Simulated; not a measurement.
# Collinear magnetic orders of GdOF

Does GdOF prefer parallel or opposed moments?

Calculated with an electronic-structure code; PBEsol; plane-wave spin-polarised DFT, collinear, default PAW files, self-consistent single point.

In doubt: warnings of the run leave room for a lower electronic state (step 4), so energies may not be the lowest and differences between runs may mislead.

### Step 1. The structure

Symmetry: P4/nmm, No. 129, tetragonal system. The conventional cell has a = 3.895 Å, b = 3.895 Å, c = 5.550 Å, α = 90.00°, β = 90.00°, γ = 90.00°. Nearest to Gd lie 4 O at 2.28 Å and 4 F at 2.51 Å. Nearest to O lie 4 Gd at 2.28 Å. F has 4 Gd at 2.51 Å nearest. Farther neighbours and most contacts between anions are not listed.

Structure file:

```cif
data_structure
_symmetry_space_group_name_H-M 'P 1'
_symmetry_Int_Tables_number 1
_cell_length_a 3.8949
_cell_length_b 3.8949
_cell_length_c 5.5503
_cell_angle_alpha 90.000
_cell_angle_beta 90.000
_cell_angle_gamma 90.000
_cell_volume 84.20
loop_
_atom_site_label
_atom_site_type_symbol
_atom_site_fract_x
_atom_site_fract_y
_atom_site_fract_z
_atom_site_occupancy
Gd1 Gd 0.00000 0.50000 0.71341 1
Gd2 Gd 0.50000 0.00000 0.28659 1
O3 O 0.00000 0.00000 0.50000 1
O4 O 0.50000 0.50000 0.50000 1
F5 F 0.00000 0.00000 0.00000 1
F6 F 0.50000 0.50000 0.00000 1
```

### Step 2. Start 1: ferro ++

The first start has every moment pointing the same way.

Contents of input.yaml:

```yaml
crystal:
  lattice:
    - [3.894879845, 0.0, 0.0]
    - [0.0, 3.894879845, 0.0]
    - [0.0, 0.0, 5.55033824]
  atoms:
    - { symbol: Gd, position: [0.0, 0.5, 0.71340955], spin: 7.0 }
    - { symbol: Gd, position: [0.5, 0.0, 0.28659045], spin: 7.0 }
    - { symbol: O, position: [0.0, 0.0, 0.5] }
    - { symbol: O, position: [0.5, 0.5, 0.5] }
    - { symbol: F, position: [0.0, 0.0, 0.0] }
    - { symbol: F, position: [0.5, 0.5, 0.0] }
magnetization:
  spin_polarized: true
kpoints:
  mp_grid: { grid: [8, 8, 6] }
hamiltonian:
  xc: pbesol
scf:
  occupations: { method: fermi_dirac, width: 0.1 }
checkpoint:
  write: ground.run
  compress: false
  write_wavefunctions: false
  write_every: 100000
```

Launch:

```console
dft run input.yaml --threads 4 --pin off --max-ram 8192MiB --backend cpu --events-out ev --progress --plain --runs-dir out
```

Numbers of over 12 decimals in the logs are rounded to 6 here.

Log:

```text
Engine: dft, x86_64-unknown-linux-gnu
Pseudopotentials: kind: paw
Pseudopotential: Gd, paw, valence charge 18, recommended cutoff 420 eV (normal), Gd.paw
Pseudopotential: O, paw, valence charge 6, recommended cutoff 420 eV (normal), O.paw
Pseudopotential: F, paw, valence charge 7, recommended cutoff 420 eV (normal), F.paw
Functional definition: PBEsol
  exchange = pbesol_x
  correlation = pbesol_c
Crystal: 6 atoms, lattice volume = 84.199 Å³
Basis set: ecut = 420 eV, 1675 PW (Γ)
Bands: 46, of which v1, the nominal top of the filled ones, is band 31 counted from 1 (30 counted from 0)
Symmetry: 16 space group operations
Space group: P4/nmm (ITA 129), of the structure as read, at distance tolerance 4.4e-5 Å
Magnetic group: BNS 129.411 (UNI 1071), of the structure as read, at distance tolerance 4.4e-5 Å
k-points: 60 of 384
Non-local potential: Gd, projectors of the file, l = 0: 3, l = 1: 2, l = 2: 2, l = 3: 3
Non-local potential: O, projectors of the file, l = 0: 2, l = 1: 2, l = 2: 1
Non-local potential: F, projectors of the file, l = 0: 2, l = 1: 2, l = 2: 1
PAW form: soft (Blöchl's): semilocal exchange-correlation on the pseudo side does not see the compensation charge
PAW frozen core: Gd, regenerated for the run's functional, and the local potential with it (the file was generated under x = pbe(κ = 0.804, μ = 0.219515), c = pbe(β = 0.066725))
PAW frozen core: O, regenerated for the run's functional, and the local potential with it (the file was generated under x = pbe(κ = 0.804, μ = 0.219515), c = pbe(β = 0.066725))
PAW frozen core: F, regenerated for the run's functional, and the local potential with it (the file was generated under x = pbe(κ = 0.804, μ = 0.219515), c = pbe(β = 0.066725))
PAW one-centre angular grid: Gd, 590 points (default); XC on 64 Gauss nodes
PAW one-centre angular grid: O, 110 points (default); XC on 64 Gauss nodes
PAW one-centre angular grid: F, 110 points (default); XC on 64 Gauss nodes
Initial density: superposition of atomic densities (chi_scale 0.1, normalization cell, long waves kept (reshape's long-wave potential 0.14 eV rms))
Starting moments: Σ|m| = 14 μB on 2 of 6 sites
Initial wavefunctions: pseudopotential atomic-orbital guess
Functional: x = pbesol(κ = 0.804, μ = 0.123457), c = pbesol(β = 0.046)
SCF iter   1: F=—  HF=-21207.222632 eV  |F-HF|=—  |Δ(HF+E_count)|=         —  Δρ=1.74e-1 (↑1.74e-1 ↓1.66e-1)  dr2=1.31e2  dr2_m=6.57e-2  M=13.044 μB ∫|m|=13.338 μB  β_m=0.30  ethr=3.10e-3  ⟨swp⟩=5.1  Hψ=18605  notcnv=0
Mixer restart at iter 1: flushing history
preconditioner: auto → Kerker (q_TF=auto, 2.593 Å⁻¹)  [metal: Δε(μ)=0.003 eV  Ē_g=12.830 eV  σ=0.100 eV  W_gap=0.01  n_scr=28 (ndim 8)  ℏωp=30.8 eV  f_vac=0.000  D(μ)=8.85/eV (n_scr^D=122)]
spin=Collinear: Kerker preconditioning applied to the charge; magnetization (m = ρ↑ − ρ↓) channel mixes plain (no charge-response kernel on spin).
SCF iter   2: F=—  HF=-21193.468680 eV  |F-HF|=—  |Δ(HF+E_count)|=    1.38e1  Δρ=3.87e-2 (↑3.87e-2 ↓3.48e-2)  dr2=1.01e1  dr2_m=3.63e-1  M=13.973 μB ∫|m|=13.973 μB  β_m=0.32  ethr=3.10e-3  ⟨swp⟩=4.0  Hψ=15118  notcnv=0  defer=65
preconditioner: auto → Resta (q_TF=auto, 2.593 Å⁻¹)  ε∞=6.8  [insulator: Δε(μ)=0.717 eV  Ē_g=12.779 eV  σ=0.100 eV  W_gap=0.91  n_scr=28 (ndim 8)  ℏωp=30.8 eV  f_vac=0.000  D(μ)=0.30/eV (n_scr^D=0)  ε∞_Penn≈6.8]
spin=Collinear: Resta preconditioning applied to the charge; magnetization (m = ρ↑ − ρ↓) channel mixes plain (no charge-response kernel on spin).
SCF iter   3: F=—  HF=-21192.119902 eV  |F-HF|=—  |Δ(HF+E_count)|=    1.35e0  Δρ=3.00e-2 (↑3.00e-2 ↓2.74e-2)  dr2=5.13e0  dr2_m=2.34e-1  M=13.999 μB ∫|m|=13.999 μB  β_m=0.66  ethr=3.10e-3  ⟨swp⟩=3.5  Hψ=9205  notcnv=0  defer=292
SCF iter   4: F=—  HF=-21191.023840 eV  |F-HF|=—  |Δ(HF+E_count)|=    1.10e0  Δρ=1.72e-2 (↑1.30e-2 ↓1.72e-2)  dr2=1.04e0  dr2_m=8.26e-3  M=14.000 μB ∫|m|=14.000 μB  β_m=0.63  ethr=3.10e-3  ⟨swp⟩=4.4  Hψ=13721  notcnv=0  defer=260
SCF iter   5: F=—  HF=-21190.957721 eV  |F-HF|=—  |Δ(HF+E_count)|=   6.61e-2  Δρ=7.23e-3 (↑7.23e-3 ↓5.52e-3)  dr2=1.34e-1  dr2_m=4.11e-3  M=14.000 μB ∫|m|=14.000 μB  β_m=0.78  ethr=1.68e-3  ⟨swp⟩=3.0  Hψ=10543  notcnv=0  defer=261
SCF iter   6: F=—  HF=-21190.931669 eV  |F-HF|=—  |Δ(HF+E_count)|=   2.61e-2  Δρ=2.11e-3 (↑1.59e-3 ↓2.11e-3)  dr2=1.77e-2  dr2_m=9.06e-4  M=14.000 μB ∫|m|=14.000 μB  β_m=0.82  ethr=2.15e-4  ⟨swp⟩=3.2  Hψ=11365  notcnv=0  defer=259
SCF iter   7: F=—  HF=-21190.933145 eV  |F-HF|=—  |Δ(HF+E_count)|=   1.48e-3  Δρ=1.09e-3 (↑1.09e-3 ↓9.69e-4)  dr2=3.46e-3  dr2_m=1.73e-4  M=14.000 μB ∫|m|=14.000 μB  β_m=0.91  ethr=2.85e-5  ⟨swp⟩=2.0  Hψ=8682  notcnv=0  defer=259
SCF iter   8: F=—  HF=-21190.936011 eV  |F-HF|=—  |Δ(HF+E_count)|=   2.87e-3  Δρ=9.81e-4 (↑9.40e-4 ↓9.81e-4)  dr2=3.23e-3  dr2_m=1.59e-5  M=14.000 μB ∫|m|=14.000 μB  β_m=0.75  ethr=5.58e-6  ⟨swp⟩=2.0  Hψ=10284  notcnv=0  defer=257
SCF iter   9: F=—  HF=-21190.935163 eV  |F-HF|=—  |Δ(HF+E_count)|=   8.48e-4  Δρ=3.95e-4 (↑2.03e-4 ↓3.95e-4)  dr2=3.66e-4  dr2_m=1.67e-5  M=14.000 μB ∫|m|=14.000 μB  β_m=0.88  ethr=5.21e-6  ⟨swp⟩=2.5  Hψ=8990  notcnv=0  defer=257
SCF iter  10: F=—  HF=-21190.935183 eV  |F-HF|=—  |Δ(HF+E_count)|=   1.97e-5  Δρ=7.44e-5 (↑7.44e-5 ↓7.31e-5)  dr2=1.66e-5  dr2_m=1.60e-6  M=14.000 μB ∫|m|=14.000 μB  β_m=0.94  ethr=5.91e-7  ⟨swp⟩=2.5  Hψ=8942  notcnv=0  defer=257
SCF iter  11: F=—  HF=-21190.935183 eV  |F-HF|=—  |Δ(HF+E_count)|=   3.33e-7  Δρ=1.99e-5 (↑1.71e-5 ↓1.99e-5)  dr2=7.23e-7  dr2_m=1.40e-8  M=14.000 μB ∫|m|=14.000 μB  β_m=0.93  ethr=2.68e-8  ⟨swp⟩=2.0  Hψ=9135  notcnv=0  defer=257
SCF iter  12: F=—  HF=-21190.935183 eV  |F-HF|=—  |Δ(HF+E_count)|=   2.53e-7  Δρ=7.90e-6 (↑7.24e-6 ↓7.90e-6)  dr2=1.72e-7  dr2_m=4.85e-10  M=14.000 μB ∫|m|=14.000 μB  β_m=0.93  ethr=1.17e-9  ⟨swp⟩=2.0  Hψ=9176  notcnv=0  defer=257
SCF iter  13: F=-21190.935183 eV  HF=-21190.935183 eV  |F-HF|=2.57e-8  |Δ(HF+E_count)|=   7.80e-8  Δρ=2.57e-6 (↑2.57e-6 ↓2.16e-6)  dr2=2.18e-8  dr2_m=5.03e-10  M=14.000 μB ∫|m|=14.000 μB  ethr=1.61e-10  ⟨swp⟩=9.9  Hψ=22529  notcnv=0
SCF 1 converged in 13 iterations: F = -21190.935183 eV  dr2 = 2.18e-8
  greatest PAW one-centre occupation: 0.999 electrons in one spin orbital (limit 2), on the Gd atom at site 1 (counted from 0), in its partial waves of l = 0
SCF converged after 13 iterations
Magnetization: 14.0000 μB (38.0000 up, 24.0000 down)
Absolute magnetization: 14.0001 μB (∫|ρ↑−ρ↓|, with the PAW one-centre terms)
Spin contamination: 0.0123 ħ² per cell (⟨S²⟩ above its minimum at these occupations)
Per-site moments (μB) at R_I (Å): [(6.791434, 0.940242), (6.791434, 0.940242), (0.019276, 0.940242), (0.019276, 0.940242), (0.00892173, 1.037236), (0.00892173, 1.037236)]
Free energy (F): -21190.935183 eV
Harris-Foulkes:  -21190.935183 eV  (|F-HF|=2.57e-8)
Internal energy: -21190.935183 eV  (E = F + TS)
E sigma→0 (E₀):  -21190.935183 eV
Entropy (-TS):   -0.000000 eV (-0.000 meV/atom)
Fermi energy:    11.445815 eV
--- Per-component energies (eV) ---
  E_band       = -16.055488
  E_kinetic    = 1570.976457
  E_local      = -5602.051953  (includes V_loc(G=0)·N_el)
  E_nonlocal   = 828.943688
  E_hartree    = 2250.033599
  E_xc         = -769.495071
  E_vxc        = -898.870410  (∫ρ·V_xc dr)
  E_paw        = -13386.372405  (= ΣΔE_a)
  E_vpaw       = -415.134201  (= ΣTr[D̂ρ^β])
  E_aug_tail   = 0.008897  (compensation charges beyond the density's cutoff)
  E_ewald      = -6084.456197
  E_core_change = 1.477803  (= ΣΔE_core)
  E_smearing   = -0.000000  (= −TS)
  E_closure    = -0.000000  (closes the sum)
  Σ components = -21190.935183   (vs F -21190.935183, Δ=0.00e0)
```

It took 11 s on 4 threads of Intel Xeon Platinum 8259CL at 2.50GHz (Skylake/Cascade Lake), shared host; peak memory 0.69 GiB.

In the SCF lines HF is the Harris–Foulkes energy and dr2 the Hartree energy of the density residual, in eV; the loop may stop once dr2 is under the threshold and the program's other checks hold. Hψ counts applications of the Hamiltonian.

Site moment by atom:

```csv
atom,site moment (μB)
Gd1,6.79
Gd2,6.79
O3,0.02
O4,0.02
F5,0.01
F6,0.01
```

The run ends ferromagnetic, with moments up to 6.79 μB.

### Step 3. Start 2: antiferro +−

Now an order with opposed moments, at the same cutoff and smearing.

input.yaml, as its differences from that of step 2:

```diff
@@ -7,3 +7,3 @@
     - { symbol: Gd, position: [0.0, 0.5, 0.71340955], spin: 7.0 }
-    - { symbol: Gd, position: [0.5, 0.0, 0.28659045], spin: 7.0 }
+    - { symbol: Gd, position: [0.5, 0.0, 0.28659045], spin: -7.0 }
     - { symbol: O, position: [0.0, 0.0, 0.5] }
```

Log:

```text
[...]
Crystal: 6 atoms, lattice volume = 84.199 Å³
Basis set: ecut = 420 eV, 1675 PW (Γ)
Bands: 46, of which v1, the nominal top of the filled ones, is band 31 counted from 1 (30 counted from 0)
Symmetry: 8 space group operations
[...]
k-points: 60 of 384 (time reversal used)
[...]
Starting moments: Σ|m| = 14 μB on 2 of 6 sites
Starting magnetic order: antiferromagnet; an inversion exchanges its spin sublattices: spin-degenerate at every k-point
[...]
SCF iter   1: F=—  HF=-21207.263100 eV  |F-HF|=—  |Δ(HF+E_count)|=         —  Δρ=1.71e-1 (↑1.71e-1 ↓1.71e-1)  dr2=1.32e2  dr2_m=3.86e-2  M=-0.000 μB ∫|m|=13.371 μB  β_m=0.30  ethr=3.10e-3  ⟨swp⟩=5.1  Hψ=19605  notcnv=0  defer=309
[...]
SCF iter  13: F=-21190.948715 eV  HF=-21190.948715 eV  |F-HF|=3.26e-8  |Δ(HF+E_count)|=   8.13e-8  Δρ=3.77e-6 (↑3.77e-6 ↓3.41e-6)  dr2=5.04e-8  dr2_m=8.09e-10  M=0.000 μB ∫|m|=13.961 μB  ethr=1.61e-10  ⟨swp⟩=1.8  Hψ=15925  notcnv=0
SCF 1 converged in 13 iterations: F = -21190.948715 eV  dr2 = 5.04e-8
[...]
SCF converged after 13 iterations
Magnetization: 0.0000 μB (31.0000 up, 31.0000 down)
Absolute magnetization: 13.9619 μB (∫|ρ↑−ρ↓|, with the PAW one-centre terms)
[...]
Per-site moments (μB) at R_I (Å): [(6.787482, 0.940242), (-6.787481, 0.940242), (-3.413078969907391e-6, 0.940242), (-3.4130789689831e-6, 0.940242), (-3.4396769377563995e-7, 1.037236), (-3.4396769214628335e-7, 1.037236)]
Free energy (F): -21190.948715 eV
[...]
Internal energy: -21190.948715 eV  (E = F + TS)
E sigma→0 (E₀):  -21190.948715 eV
Entropy (-TS):   -0.000000 eV (-0.000 meV/atom)
Fermi energy:    11.411232 eV
[...]
```

It took 16 s on 4 threads; peak memory 0.67 GiB.

Site moment by atom:

```csv
atom,site moment (μB)
Gd1,6.79
Gd2,-6.79
O3,0.00
O4,0.00
F5,0.00
F6,0.00
```

The run ends antiferromagnetic, with moments up to 6.79 μB, 2.26 meV an atom below the first run in free energy.

### Step 4. Start 3: antiferro q=(1/2,1/2,1/2) +−+−

Wavevectors q are in fractions of the reciprocal vectors of the first cell as typed.

This order needs a doubled cell of 12 atoms.

input.yaml, the sections that differ from step 3:

```yaml
crystal:
  lattice:
    - [7.78975969, 0.0, 0.0]
    - [3.894879845, 3.894879845, 0.0]
    - [3.894879845, 0.0, 5.55033824]
  atoms:
    - { symbol: Gd, position: [0.393295225, 0.5, 0.71340955], spin: 7.0 }
    - { symbol: Gd, position: [0.893295225, 0.5, 0.71340955], spin: -7.0 }
    - { symbol: Gd, position: [0.106704775, 0.0, 0.28659045], spin: 7.0 }
    - { symbol: Gd, position: [0.606704775, 0.0, 0.28659045], spin: -7.0 }
    - { symbol: O, position: [0.75, 0.0, 0.5] }
    - { symbol: O, position: [0.25, 0.0, 0.5] }
    - { symbol: O, position: [0.75, 0.5, 0.5] }
    - { symbol: O, position: [0.25, 0.5, 0.5] }
    - { symbol: F, position: [0.0, 0.0, 0.0] }
    - { symbol: F, position: [0.5, 0.0, 0.0] }
    - { symbol: F, position: [0.0, 0.5, 0.0] }
    - { symbol: F, position: [0.5, 0.5, 0.0] }
kpoints:
  mp_grid: { grid: [8, 8, 8] }
# magnetization, hamiltonian, scf, checkpoint: as in step 3
```

Log:

```text
[...]
Crystal: 12 atoms, lattice volume = 168.398 Å³
Basis set: ecut = 420 eV, 3291 PW (Γ)
Bands: 92, of which v1, the nominal top of the filled ones, is band 62 counted from 1 (61 counted from 0)
Symmetry: 8 space group operations
[...]
k-points: 95 of 512
[...]
Starting moments: Σ|m| = 28 μB on 4 of 12 sites
[...]
Free energy (F): -42381.890012 eV
[...]
Internal energy: -42381.890011 eV  (E = F + TS)
E sigma→0 (E₀):  -42381.890012 eV
Entropy (-TS):   -0.000000 eV (-0.000 meV/atom)
Fermi energy:    11.409300 eV
[...]
[key lines of the parts left out:]
SCF converged after 13 iterations
Magnetization: 0.0000 μB (62.0000 up, 62.0000 down)
```

It took 49 s on 4 threads; peak memory 2 GiB.

Site moment by atom:

```csv
atom,site moment (μB)
Gd1,6.79
Gd2,-6.79
Gd3,6.79
Gd4,-6.79
O5,0.00
O6,0.00
O7,0.00
O8,0.00
F9,0.00
F10,0.00
F11,0.00
F12,0.00
```

The run ends antiferromagnetic, with moments up to 6.79 μB, 1.64 meV an atom below the first run in free energy.

### Step 5. Order 4, typed as antiferro q=(0,0,1/2) +−−+

The density is converged from the given moments; the state reached depends on that start.

The cell is doubled to 12 atoms to hold this order.

This run holds the same structure in another cell (a 7.790 → 3.895 Å, b 5.508 → 3.895 Å, c 6.781 → 11.101 Å, α 66.0 → 90.0°, β 54.9 → 90.0°, γ 45.0 → 90.0°).

input.yaml, the sections that differ from step 4:

```yaml
crystal:
  lattice:
    - [3.894879845, 0.0, 0.0]
    - [0.0, 3.894879845, 0.0]
    - [0.0, 0.0, 11.10067648]
  atoms:
    - { symbol: Gd, position: [0.0, 0.5, 0.356704775], spin: 7.0 }
    - { symbol: Gd, position: [0.0, 0.5, 0.856704775], spin: -7.0 }
    - { symbol: Gd, position: [0.5, 0.0, 0.143295225], spin: -7.0 }
    - { symbol: Gd, position: [0.5, 0.0, 0.643295225], spin: 7.0 }
    - { symbol: O, position: [0.0, 0.0, 0.25] }
    - { symbol: O, position: [0.0, 0.0, 0.75] }
    - { symbol: O, position: [0.5, 0.5, 0.25] }
    - { symbol: O, position: [0.5, 0.5, 0.75] }
    - { symbol: F, position: [0.0, 0.0, 0.0] }
    - { symbol: F, position: [0.0, 0.0, 0.5] }
    - { symbol: F, position: [0.5, 0.5, 0.0] }
    - { symbol: F, position: [0.5, 0.5, 0.5] }
kpoints:
  mp_grid: { grid: [8, 8, 3] }
# magnetization, hamiltonian, scf, checkpoint: as in step 4
```

Log:

```text
[...]
Crystal: 12 atoms, lattice volume = 168.398 Å³
Basis set: ecut = 420 eV, 3341 PW (Γ)
Bands: 92, of which v1, the nominal top of the filled ones, is band 62 counted from 1 (61 counted from 0)
Symmetry: 16 space group operations
[...]
k-points: 30 of 192
[...]
Starting moments: Σ|m| = 28 μB on 4 of 12 sites
[...]
Free energy (F): -42381.896980 eV
[...]
Internal energy: -42381.896979 eV  (E = F + TS)
E sigma→0 (E₀):  -42381.896979 eV
Entropy (-TS):   -0.000000 eV (-0.000 meV/atom)
Fermi energy:    11.409953 eV
[...]
[key lines of the parts left out:]
SCF converged after 14 iterations
Magnetization: -0.0000 μB (62.0000 up, 62.0000 down)
```

Run time: 28 s. Hardware: 4 threads; peak memory 1.1 GiB; 1.7 min of CPU time.

The run ends antiferromagnetic, with moments up to 6.79 μB, 2.22 meV an atom below the first run in free energy.

(Part 1 of 2 ends here.)

[Logs and program files are shortened in this print: banners, set-up blocks, solver, clock and traceback lines can be left out without a mark of their own.]

[Logs are printed without paths, hosts, clocks, repeated set-up lines and the standing remarks that a program may print on its own settings, such as how far it seeks lower states.]

[Hosts, paths, dates, database ids (printed as entryN), source tags and the programs' standing remarks are cut or masked in the printed files.]

[Where a cell is said to come from a database of computed structures, the database is the Materials Project.]
